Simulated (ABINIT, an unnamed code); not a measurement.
Two runs on NaAsF6 (R-3).

The structure is trigonal, space group R-3 (No. 148). The conventional cell has a = 5.097 Å, b = 5.097 Å, c = 14.122 Å, α = 90.00°, β = 90.00°, γ = 120.00°. Nearest to Na lie 6 F at 2.28 Å. As has 6 F at 1.74 Å nearest. F has 1 As at 1.74 Å and 1 Na at 2.28 Å nearest. Farther neighbours and most contacts between anions are not listed.

```xyz
8
Lattice="2.5483 1.4713 4.7073 -2.5483 1.4713 4.7073 0.0000 -2.9425 4.7073" Properties=species:S:1:pos:R:3 pbc="T T T"
Na    0.0000    0.0000    7.0609
As    0.0000    0.0000    0.0000
F     0.6933   -1.7005    5.7157
F     1.1261    1.4507    5.7157
F    -1.8193    0.2499    5.7157
F    -0.6933    1.7005    8.4062
F    -1.1261   -1.4507    8.4062
F     1.8193   -0.2499    8.4062
```

The cell and positions are those that the Materials Project relaxed with its own functionals (PBE, PBE+U or r2SCAN), kept fixed.

The first (ABINIT, G0W0 on PBEsol, norm-conserving files, 2×2×2 mesh, 107 bands, screening to 114.3 eV, Godby-Needs plasmon pole) moved the gap on the mesh from 5.62 eV to 10.65 eV.

What gap does the second give (ABINIT, G0W0 on PBEsol, norm-conserving files, 2×2×2 mesh, 107 bands, screening to 114.3 eV, contour deformation)?

10.57 eV, that is −0.08 eV from the first. These two treatments agree here; that need not hold for other pole counts or grids.

In the G0W0 run levels were corrected at 2 k points alone, so a gap called «on the mesh» is the least over those, and an edge elsewhere would be missed.

The 2×2×2 mesh is coarse for this cell, which bears on the long-range parts of exchange and screening.

Wall times in the study that this comes from, which may hold more runs than are used here (ABINIT, PBEsol, NaAsF6, 8 atoms, cutoff 44 Ha), all on 4 MPI ranks of Arm Neoverse V1, shared host:

| run | k-mesh | bands | screening cutoff | frequencies | wall time |
| --- | --- | --- | --- | --- | --- |
| SCF | 6×6×6 | – | – | – | 4.2 min |
| states at fixed density | 2×2×2 | 229 | – | – | 95 s |
| screening | 2×2×2 | 107 | 4.2 Ha | plasmon pole | 46 s |
| G0W0 self-energy | 2×2×2 | 107 | 4.2 Ha | plasmon pole | 12 s |
| screening | 2×2×2 | 107 | 4.2 Ha | – | 53 s |
| G0W0 self-energy | 2×2×2 | 107 | 4.2 Ha | contour deformation | 9.3 s |

Each time is that of one step. Some steps read the files of earlier runs, which need not all be listed here.

[Paths, hosts, dates, memory and timing lines, banners, echoed tables and standing remarks are left out of the program output.]

[Logs are printed without paths, hosts, clocks, repeated set-up lines and the standing remarks that a program may print on its own settings, such as how far it seeks lower states.]

[Runs of the session that timed out or met a known fault of the program may be left out.]

[Hosts, paths, dates, database ids (printed as entryN), source tags and the programs' standing remarks are cut or masked in the printed files.]

[G0W0 gaps are taken among the corrected bands and points alone; a level outside them can change the order at an edge.]

[Where the unnamed code stands beside ABINIT at settings called matched, ABINIT's density can come from a denser mesh and the files from another edition; pairs whose starting gaps differed by over 0.03 eV were left out, so agreement reads better than it is.]
